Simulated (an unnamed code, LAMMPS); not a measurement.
## Water on KCl(100) at 300 K (164 atoms): cost and accuracy of settings

One fixed geometry of water on KCl(100) at 300 K (164 atoms) is solved on a ladder of settings. A setting counts as converged where the r.m.s. difference of forces stays under 1 % of the r.m.s. force.

Method: Kohn-Sham DFT, PBE+D4, PAW (set soft_2), plane waves, in the unnamed code.

### 1. The starting structure

The cell holds 164 atoms: 16 K, 16 Cl, 44 O and 88 H. Its edges and angles: a = 12.580 Å, b = 12.580 Å, c = 14.087 Å, α = 90.0°, β = 90.0°, γ = 90.0°. It derives from KCl (KCl(100), 2 layers, 2 x 2 surface cells, a = 6.29 A). 44 H2O placed at random, at 0.997 g/cm³, on a fixed slab of KCl(100), 2 layers, 2 x 2 surface cells, a = 6.29 Å, filling the gap to the slab's periodic image; overlaps pushed apart, then 10 ps at 400 K with Joung-Cheatham ions (J. Phys. Chem. B 112, 9020 (2008)); SPC/E water (Berendsen, Grigera and Straatsma, J. Phys. Chem. 91, 6269 (1987)). Snapshot after 20 ps at 300 K and fixed volume. Regions: solid, 32 atoms (16 K and 16 Cl); liquid, 132 atoms (44 O and 88 H).

Limits known from the start: The network of contacts between molecules at the start is that of the classical potential that made the cell, and needn't be the one that DFT or experiment would give. The Brillouin zone is sampled at Γ only, in a cell whose shortest periodic width is 13 Å.

### 2. Making the structure

A classical potential makes the cell.

This step: classical MD, Joung-Cheatham ions (J. Phys. Chem. B 112, 9020 (2008)); SPC/E water (Berendsen, Grigera and Straatsma, J. Phys. Chem. 91, 6269 (1987)) (LAMMPS 22 Jul 2025 - Update 4).

Input file in.lmp:

```
# water on KCl(100)
units real
atom_style full
boundary p p p
bond_style harmonic
angle_style harmonic
dihedral_style opls
improper_style harmonic
special_bonds lj 0 0 0.5 coul 0 0 0.75
read_data data.lmp
group solid id <= 32
group liq subtract all solid
fix hold solid setforce 0 0 0
neigh_modify exclude group solid solid
neigh_modify delay 0 every 1 check yes one 4000
comm_modify cutoff 12.0
timestep 0.5
thermo_style custom step time temp pe press density
compute tl liq temp
thermo_modify temp tl
thermo_modify norm yes
# push overlapping molecules apart
pair_style soft 2.6
pair_coeff * * 0.0
variable a equal ramp(1,60)
fix ad all adapt 1 pair soft a * * v_a
velocity liq create 400 35097 mom yes dist gaussian
fix lim liq nve/limit 0.03
fix lan liq langevin 400 400 50 35098 zero yes
thermo 1000
run 3000 post no
unfix ad
pair_style lj/cut/coul/long 9.0
pair_modify mix arithmetic
# [... 23 lines left out ...]
compute msd liq msd com yes
thermo 5000
fix md liq nvt temp 300 300 100
run 20000 post no
print "== T300: mean square displacement over the hold $(c_msd[4]:%.2f) A^2"
unfix md
uncompute msd
write_dump all custom T300.dump id type xs ys zs modify sort id
```

Started as:

```console
$ lmp -in in.lmp -log none -nocite
```

Numbers of over 12 decimals in the logs are rounded to 6 here.

Log:

```text
LAMMPS (22 Jul 2025 - Update 4)
Reading data file ...
  orthogonal box = (0 0 0) to (12.58 12.58 14.08718)
  164 atoms
  orthogonal box = (0 0 0) to (12.58 12.58 14.08718)
  88 bonds
  44 angles
WARNING: Temperature for thermo pressure is not for group all
   Step          Time           Temp          PotEng         Press         Density
         0   0              400            0.24106492     6124.7214      1.4788322
      1000   500            383.11964      0.6102265      12534.735      1.4788322
      2000   1000           409.83724      0.6176131      22139.743      1.4788322
      3000   1500           378.23626      0.58976201     22338.343      1.4788322
PPPM initialization ...
  G vector (1/distance) = 0.30262501
  grid = 8 8 9
  estimated relative force accuracy = 7.432973e-05
WARNING: Neighbor exclusions used with KSpace solver may give inconsistent Coulombic energies
   Step          Time           Temp          PotEng         Press         Density
      3000   1500           378.23626     -7.7363544      74230.016      1.4788322
      3100   1550           378.23626     -14.475525      2874.5555      1.4788322
      3200   1600           378.23626     -14.683627      3353.1114      1.4788322
[... 11 lines left out ...]
      1000   500            356.82135     -13.755407     -4813.8167      1.4788322
      2000   1000           353.87116     -13.754871      4121.6513      1.4788322
WARNING: Neighbor exclusions used with KSpace solver may give inconsistent Coulombic energies
   Step          Time           Temp          PotEng         Press         Density
      2000   1000           532.84049     -14.20011      -6531.5753      1.4788322
[... 5 lines left out ...]
WARNING: Neighbor exclusions used with KSpace solver may give inconsistent Coulombic energies
   Step          Time           Temp          PotEng         Press         Density
[... 4 lines left out ...]
WARNING: Neighbor exclusions used with KSpace solver may give inconsistent Coulombic energies
   Step          Time           Temp          PotEng         Press         Density
[... 2 lines left out ...]
     25000   24000          293.64438     -14.410189      4211.1226      1.4788322
     30000   29000          302.43652     -14.3276        3188.9491      1.4788322
     35000   34000          329.38774     -14.343898      3669.9708      1.4788322
     37000   36000          311.88173     -14.433632      2637.9464      1.4788322
== T300: mean square displacement over the hold 6.24 A^2
```

The input also reads data.lmp (atoms, bonds and types; not printed here).

### 3. Plane-wave single point

The first run fixes the reference, at a cutoff of 420 eV.

Input file input.yaml:

```yaml
crystal:
  lattice:
    - [12.58, 0.0, 0.0]
    - [0.0, 12.58, 0.0]
    - [0.0, 0.0, 14.08718]
  atoms:
    - { symbol: K, position: [0.0, 0.0, 0.0] }
    - { symbol: Cl, position: [0.25, 0.0, 0.0] }
    - { symbol: K, position: [0.0, 0.25, 0.22325] }
    - { symbol: Cl, position: [0.25, 0.25, 0.22325] }
    - { symbol: K, position: [0.25, 0.0, 0.22325] }
    - { symbol: Cl, position: [0.0, 0.0, 0.22325] }
    - { symbol: K, position: [0.25, 0.25, 0.0] }
    - { symbol: Cl, position: [0.0, 0.25, 0.0] }
    - { symbol: K, position: [0.0, 0.5, 0.0] }
    - { symbol: Cl, position: [0.25, 0.5, 0.0] }
    - { symbol: K, position: [0.0, 0.75, 0.22325] }
    - { symbol: Cl, position: [0.25, 0.75, 0.22325] }
    - { symbol: K, position: [0.25, 0.5, 0.22325] }
    - { symbol: Cl, position: [0.0, 0.5, 0.22325] }
    - { symbol: K, position: [0.25, 0.75, 0.0] }
    - { symbol: Cl, position: [0.0, 0.75, 0.0] }
    - { symbol: K, position: [0.5, 0.0, 0.0] }
    - { symbol: Cl, position: [0.75, 0.0, 0.0] }
    - { symbol: K, position: [0.5, 0.25, 0.22325] }
    - { symbol: Cl, position: [0.75, 0.25, 0.22325] }
    - { symbol: K, position: [0.75, 0.0, 0.22325] }
    - { symbol: Cl, position: [0.5, 0.0, 0.22325] }
    - { symbol: K, position: [0.75, 0.25, 0.0] }
    - { symbol: Cl, position: [0.5, 0.25, 0.0] }
    - { symbol: K, position: [0.5, 0.5, 0.0] }
    - { symbol: Cl, position: [0.75, 0.5, 0.0] }
    - { symbol: K, position: [0.5, 0.75, 0.22325] }
    - { symbol: Cl, position: [0.75, 0.75, 0.22325] }
    - { symbol: K, position: [0.75, 0.5, 0.22325] }
    - { symbol: Cl, position: [0.5, 0.5, 0.22325] }
    - { symbol: K, position: [0.75, 0.75, 0.0] }
    - { symbol: Cl, position: [0.5, 0.75, 0.0] }
    [... 126 atom lines left out ...]
    - { symbol: O, position: [0.86208, 0.39657, 0.61804] }
    - { symbol: H, position: [0.82874, 0.35055, 0.56841] }
    - { symbol: H, position: [0.93698, 0.41319, 0.59948] }
    - { symbol: O, position: [0.223, 0.97808, 0.43118] }
    - { symbol: H, position: [0.14769, 0.99978, 0.44305] }
    - { symbol: H, position: [0.23015, 0.89957, 0.44034] }
kpoints:
  mp_grid: { grid: [1, 1, 1] }
hamiltonian:
  xc: pbe
  dispersion: d4
scf:
  occupations: { method: gaussian, width: 0.05 }
output:
  forces: true
  stress: true
  populations: true
  dos:
    method: { smearing: { sigma: 0.15 } }
    de: 0.1
    projected:
      site_lists:
        Cl: [Cl]
        H: [H]
        K: [K]
        O: [O]
        solid: [0, 1, 2, 3, 4, 5, 6, 7, 8, 9, 10, 11, 12, 13, 14, 15, 16, 17, 18, 19, 20, 21, 22, 23, 24, 25, 26, 27, 28, 29, 30, 31]
  eigenvalues: true
  write_density: true
  write_potential: true
  volumetric_format: npy
```

Started as:

```console
$ dft run input.yaml --threads 8 --pin off --max-ram 15872MiB --backend cpu --events-out ev --progress --plain --runs-dir out
```

Log:

```text
Engine: dft, aarch64-unknown-linux-gnu
Pseudopotentials: kind: paw
Pseudopotential: K, paw, valence charge 9, recommended cutoff 420 eV (normal), K.paw
Pseudopotential: Cl, paw, valence charge 7, recommended cutoff 420 eV (normal), Cl.paw
Pseudopotential: O, paw, valence charge 6, recommended cutoff 420 eV (normal), O.paw
Pseudopotential: H, paw, valence charge 1, recommended cutoff 420 eV (normal), H.paw
[... 5 lines on functional and potentials left out ...]
Crystal: 164 atoms, lattice volume = 2229.386 Å³
Basis set: ecut = 420 eV, 43611 PW (Γ), exchange–correlation on 180×180×192 points (8 copies of the dense FFT grid, shifted against one another)
Bands: 468, of which v1, the nominal top of the filled ones, is band 304 counted from 1 (303 counted from 0)
Symmetry: 1 space group operations
Space group: P1 (ITA 1), of the structure as read, at distance tolerance 1.3e-4 Å
k-points: 1
[... 9 lines on functional and potentials left out ...]
Initial density: superposition of atomic densities (neutral atoms: chi_scale 0, normalization atom), corrected by the library's trained network
Initial wavefunctions: pseudopotential atomic-orbital guess
Functional: x = pbe(κ = 0.804, μ = 0.219515), c = pbe(β = 0.066725)
SCF iter   1: F=—  HF=-68327.386142 eV  |F-HF|=—  |Δ(HF+E_count)|=         —  Δρ=2.19e-3  dr2=1.53e-1  ethr=1.77e-3  ⟨swp⟩=6.0  Hψ=2139  notcnv=0  defer=116
preconditioner: auto → Resta (q_TF=auto, 2.197 Å⁻¹)  ε∞=2.4  [insulator: Δε(μ)=4.036 eV  Ē_g=16.171 eV  σ=0.050 eV  W_gap=1.00  n_scr=396 (ndim 8)  ℏωp=18.9 eV  f_vac=0.170  D(μ)=0.00/eV (n_scr^D=0)  ε∞_Penn≈2.4]
SCF iter   2: F=—  HF=-68327.307518 eV  |F-HF|=—  |Δ(HF+E_count)|=   7.86e-2  Δρ=1.04e-3  dr2=3.17e-2  ethr=2.52e-5  ⟨swp⟩=2.0  Hψ=726  notcnv=0  defer=155
SCF iter   3: F=—  HF=-68327.284130 eV  |F-HF|=—  |Δ(HF+E_count)|=   2.34e-2  Δρ=4.56e-4  dr2=7.59e-3  ethr=5.22e-6  ⟨swp⟩=2.0  Hψ=606  notcnv=0  defer=155
SCF iter   4: F=—  HF=-68327.281916 eV  |F-HF|=—  |Δ(HF+E_count)|=   2.21e-3  Δρ=1.65e-4  dr2=7.04e-4  ethr=1.25e-6  ⟨swp⟩=2.0  Hψ=599  notcnv=0  defer=155
SCF iter   5: F=—  HF=-68327.281947 eV  |F-HF|=—  |Δ(HF+E_count)|=   3.08e-5  Δρ=6.26e-5  dr2=8.17e-5  ethr=1.16e-7  ⟨swp⟩=2.0  Hψ=599  notcnv=0  defer=155
SCF iter   6: F=—  HF=-68327.283225 eV  |F-HF|=—  |Δ(HF+E_count)|=   1.28e-3  Δρ=2.98e-5  dr2=1.46e-5  ethr=1.34e-8  ⟨swp⟩=2.0  Hψ=772  notcnv=0  defer=157
SCF iter   7: F=—  HF=-68327.283225 eV  |F-HF|=—  |Δ(HF+E_count)|=   3.65e-7  Δρ=7.68e-6  dr2=1.07e-6  ethr=2.40e-9  ⟨swp⟩=2.0  Hψ=595  notcnv=0  defer=157
SCF iter   8: F=—  HF=-68327.283226 eV  |F-HF|=—  |Δ(HF+E_count)|=   1.25e-6  Δρ=3.01e-6  dr2=1.65e-7  ethr=1.76e-10  ⟨swp⟩=2.0  Hψ=597  notcnv=0  defer=157
SCF iter   9: F=-68327.283226 eV  HF=-68327.283226 eV  |F-HF|=6.30e-9  |Δ(HF+E_count)|=   1.82e-8  Δρ=1.20e-6  dr2=2.50e-8  ethr=1.64e-11  ⟨swp⟩=26.0  Hψ=4633  notcnv=0
SCF 1 converged in 9 iterations: F = -68327.283226 eV  dr2 = 2.50e-8
  greatest PAW one-centre occupation: 0.987 electrons in one spin orbital (limit 2), on the K atom at site 12 (counted from 0), in its partial waves of l = 0
WARN: The input density's exchange-correlation potential varies sharply where the density is thin. Do not read a vacuum level from v_tot or v_xc, or from such a field of the output density. On a cell that repeats whose density bears no net charge and no dipole along the vacuum's axis use v_es (v_loc + v_h of the components); [...]
SCF converged after 9 iterations
Free energy (F): -68327.283226 eV
Harris-Foulkes:  -68327.283226 eV  (|F-HF|=6.30e-9)
Internal energy: -68327.283226 eV  (E = F + TS)
E sigma→0 (E₀):  -68327.283226 eV
Fermi energy:    1.608941 eV
--- Per-component energies (eV) ---
  E_band       = -5338.948040
  E_kinetic    = 15542.054662
  E_local      = -40448.551255  (includes V_loc(G=0)·N_el)
  E_nonlocal   = 2920.276417
  E_hartree    = 14213.709826
  E_xc         = -7884.882764
  E_vxc        = -9712.840624  (∫ρ·V_xc dr)
  E_paw        = -30083.295476  (= ΣΔE_a)
  E_vpaw       = -2067.306845  (= ΣTr[D̂ρ^β])
  E_aug_tail   = 0.009177  (compensation charges beyond the density's cutoff)
  E_ewald      = -22578.802277
  E_disp       = -7.801537  (pairwise vdW)
  E_smearing   = -0.000000  (= −TS)
  E_closure    = 0.000000  (closes the sum)
  Σ components = -68327.283226   (vs F -68327.283226, Δ=0.00e0)
--- Forces (eV/Å), atoms counted from 1 ---
  atom   1  K      0.10783967     0.04378235    -0.02200358
  atom   2  Cl    -0.04373166    -0.09199119     0.02557937
  atom   3  K      0.11669486     0.04474974     0.23834640
  atom   4  Cl     0.03300077    -0.00625803    -0.16635542
  atom   5  K     -0.00519893     0.14685258     0.12840440
  atom   6  Cl    -0.08853377    -0.09245676     0.07104891
  atom   7  K     -0.06246402    -0.02395001    -0.12142034
  atom   8  Cl    -0.08787284    -0.07677540     0.02396004
  atom   9  K     -0.04146583    -0.10562972    -0.02850730
  atom  10  Cl    -0.03405640     0.06994113     0.02399473
  atom  11  K     -0.01359926     0.13092631    -0.19151307
  atom  12  Cl    -0.05487591     0.00125733     0.28265266
  atom  13  K     -0.01081264    -0.12678482     0.02144081
  atom  14  Cl     0.03434982     0.19276175     0.04419929
[...]
atom 163  H      1.00396382    -1.10086190    -0.12793157
  atom 164  H     -0.52408697     0.54711726     0.17912733
  max |Σ_I F_I| component: 1.08e-4 eV/Å
--- Stress (GPa, compression-positive) ---
       -1.652859      -0.130146       0.040137
       -0.130146      -1.089721       0.106230
        0.040137       0.106230      -1.506054
  P = ⅓ Tr σ = -1.4162 GPa (-14.162 kbar)
--- Band table (eV) ---
  k-point 0: bands = ["-28.4090", "-28.3447", "-28.2976", "-28.1328", [... 452 levels ...], "10.3709", "10.4141", "10.4331", "10.4549", "10.4775", "10.5515", "10.5626", "10.5785", "10.5939", "10.6447", "10.6675", "10.6763"]
--- Löwdin populations: 164 sites ---
  site symbol       q [e]
     0      K      8.2146
     1     Cl      7.6841
     2      K      8.2170
[...]
163      H      0.6174
  spilling = 0.007637 (of n_electrons = 608.000000)
```

Run time: 33 s. Hardware: 8 threads of Arm Neoverse V1, shared host; peak memory 3.1 GiB.

Reading the cycles: dr2 is the Hartree energy of the density residual (eV), the measure of convergence; HF is the Harris–Foulkes estimate of the energy, which meets the free energy F at convergence.

The program notes that the exchange-correlation potential is rough where the density is thin.

The run gave:

```yaml
free_energy: -68327.2832 eV
free_energy_per_atom: -416.6298 eV/atom
scf_cycles: 9
pressure: -1.416 GPa
r_m_s_force_component: 0.475 eV/Å
longest_force: 1.597 eV/Å
fermi_energy: 1.609 eV
spacing_of_highest_filled_and_lowest_empty_level: 4.119 eV
spilling_of_the_projection: 0.007637
```

The r.m.s. force component of 0.48 eV/Å and the pressure of -1.4 GPa set the scale for the differences below.

### 4. Support functions medium

With localised support functions most steps grow linearly with size, though the diagonalisation grows faster unless the density matrix is cut; this run measures error and cost at this size. Besides, the program derives a nominal cutoff of 464 eV for this run, against the reference's 420.

This step: Kohn-Sham DFT, PBE+D4, PAW (set soft_2), localised support functions (medium) (unnamed code).

input.yaml, as its differences from that of step 3:

```diff
@@ -14,2 +14,5 @@
   occupations: { method: gaussian, width: 0.05 }
+  eigensolver: { kind: { support_functions: { accuracy: medium } } }
+  mixing: { beta: 0.4 }
+  max_iter: 150
 output:
@@ -29,4 +32 @@
   eigenvalues: true
-  write_density: true
-  write_potential: true
-  volumetric_format: npy
```

Log:

```text
Warning: scf.eigensolver.kind.support_functions: disabling space-group detection — the functions' gradient is summed over unrotated k-points, so no spatial operation reduces the k-mesh or symmetrises the density; time reversal is kept, so that k and −k are solved as one point where they differ and the mesh holds both, and exact exchange and, on two spinor components, a DFT+U term hold to it where the run has them: [...]
Warning: basis.ecutwfc = 464 eV, auto-derived: no grid that the accuracy of the support functions lays serves the files at the lower one that their records recommend; a deck with other species or settings can derive another value
settings of this run that can trade accuracy for cost: scf.eigensolver.kind.support_functions [...]
[...]
Crystal: 164 atoms, lattice volume = 2229.386 Å³
Basis set: ecut = 464 eV, 50605 PW (Γ), exchange–correlation on 180×180×240 points (8 copies of the dense FFT grid, shifted against one another)
Bands: 365, of which v1, the nominal top of the filled ones, is band 304 counted from 1 (303 counted from 0)
Symmetry: 1 space group operations
k-points: 1
[...]
SCF iter   1: F=—  HF=-68376.044113 eV  |F-HF|=—  |Δ(HF+E_count)|=         —  Δρ=9.02e-2  dr2=5.45e2  ethr=1.00e-1
[...]
SCF iter  24: F=—  HF=-68328.022466 eV  |F-HF|=—  |Δ(HF+E_count)|=   1.62e-3  Δρ=9.11e-6  dr2=6.09e-6  ethr=1.88e-9  κ⁻¹=1.0e-5(r=7)
SCF iter  25: F=-68328.023168 eV  HF=-68328.023170 eV  |F-HF|=2.24e-6  |Δ(HF+E_count)|=   7.04e-4  Δρ=5.92e-6  dr2=3.06e-6  ethr=1.00e-9
SCF 1 converged in 25 iterations: F = -68328.053569 eV  dr2 = 3.06e-6
[...]
output.dos: on the support functions the solved levels are converged up to 5.527 eV from the Fermi level, so that the curves end at 4.630 eV, below the run's highest bands: a larger scf.n_extra_bands or scf.max_iter (beside forces or a stress its default or more) can extend them
SCF converged after 25 iterations
Stability not checked: this state was not tested for a lower state beside it, because the mixer in use, unlike msr1, does not test its closes by its own steps (another_mixer; see scf.mixing.algorithm and scf.lower_state_search)
Free energy (F): -68328.053569 eV
[...]
Internal energy: -68328.053569 eV  (E = F + TS)
E sigma→0 (E₀):  -68328.053569 eV
Fermi energy:    1.608852 eV
[...]
Σ components = -68328.053569   (vs F -68328.053569, Δ=0.00e0)
--- Forces (eV/Å), atoms counted from 1 ---
  atom   1  K      0.10759011     0.04365532    -0.02201400
  atom   2  Cl    -0.04378417    -0.09211229     0.02434990
  atom   3  K      0.11651628     0.04447887     0.23854592
  atom   4  Cl     0.03298436    -0.00646079    -0.16575358
[...]
atom 164  H     -0.52685001     0.56678344     0.17722190
  max |Σ_I F_I| component: 7.95e-3 eV/Å
--- Stress (GPa, compression-positive) ---
       -1.695764      -0.133264       0.038278
       -0.133265      -1.134548       0.104580
        0.038281       0.104579      -1.552736
  P = ⅓ Tr σ = -1.4610 GPa (-14.610 kbar)
--- Band table (eV) ---
[...]
--- Löwdin populations: 164 sites ---
  site symbol       q [e]
     0      K      8.2145
     1     Cl      7.6842
     2      K      8.2170
[...]
163      H      0.6176
  spilling = 0.007649 (of n_electrons = 608.000000)
[...]
```

Elapsed: 2.7 min, on 8 threads; peak memory 4.2 GiB.

The program notes that the band table was not solved further than the SCF left it and it switched symmetry off.

Keys that differ from the reference: support_functions.accuracy = "medium", scf.max_iter = 150 and scf.mixing.beta = 0.4.

Forces differ from the reference by 11 meV/Å r.m.s., 2.4 % of their size, over a tolerance of 1 %; the energy by -4.7 meV/atom and the pressure by -0.045 GPa. It took 2.7 min and 25 cycles; the reference's time can't be set against it, since the two runs asked for unlike analyses.

[end of part 1 of 3]

[Logs are printed without paths, hosts, clocks, repeated set-up lines and the standing remarks that a program may print on its own settings, such as how far it seeks lower states.]

[Hosts, paths, dates, database ids (printed as entryN), source tags and the programs' standing remarks are cut or masked in the printed files.]
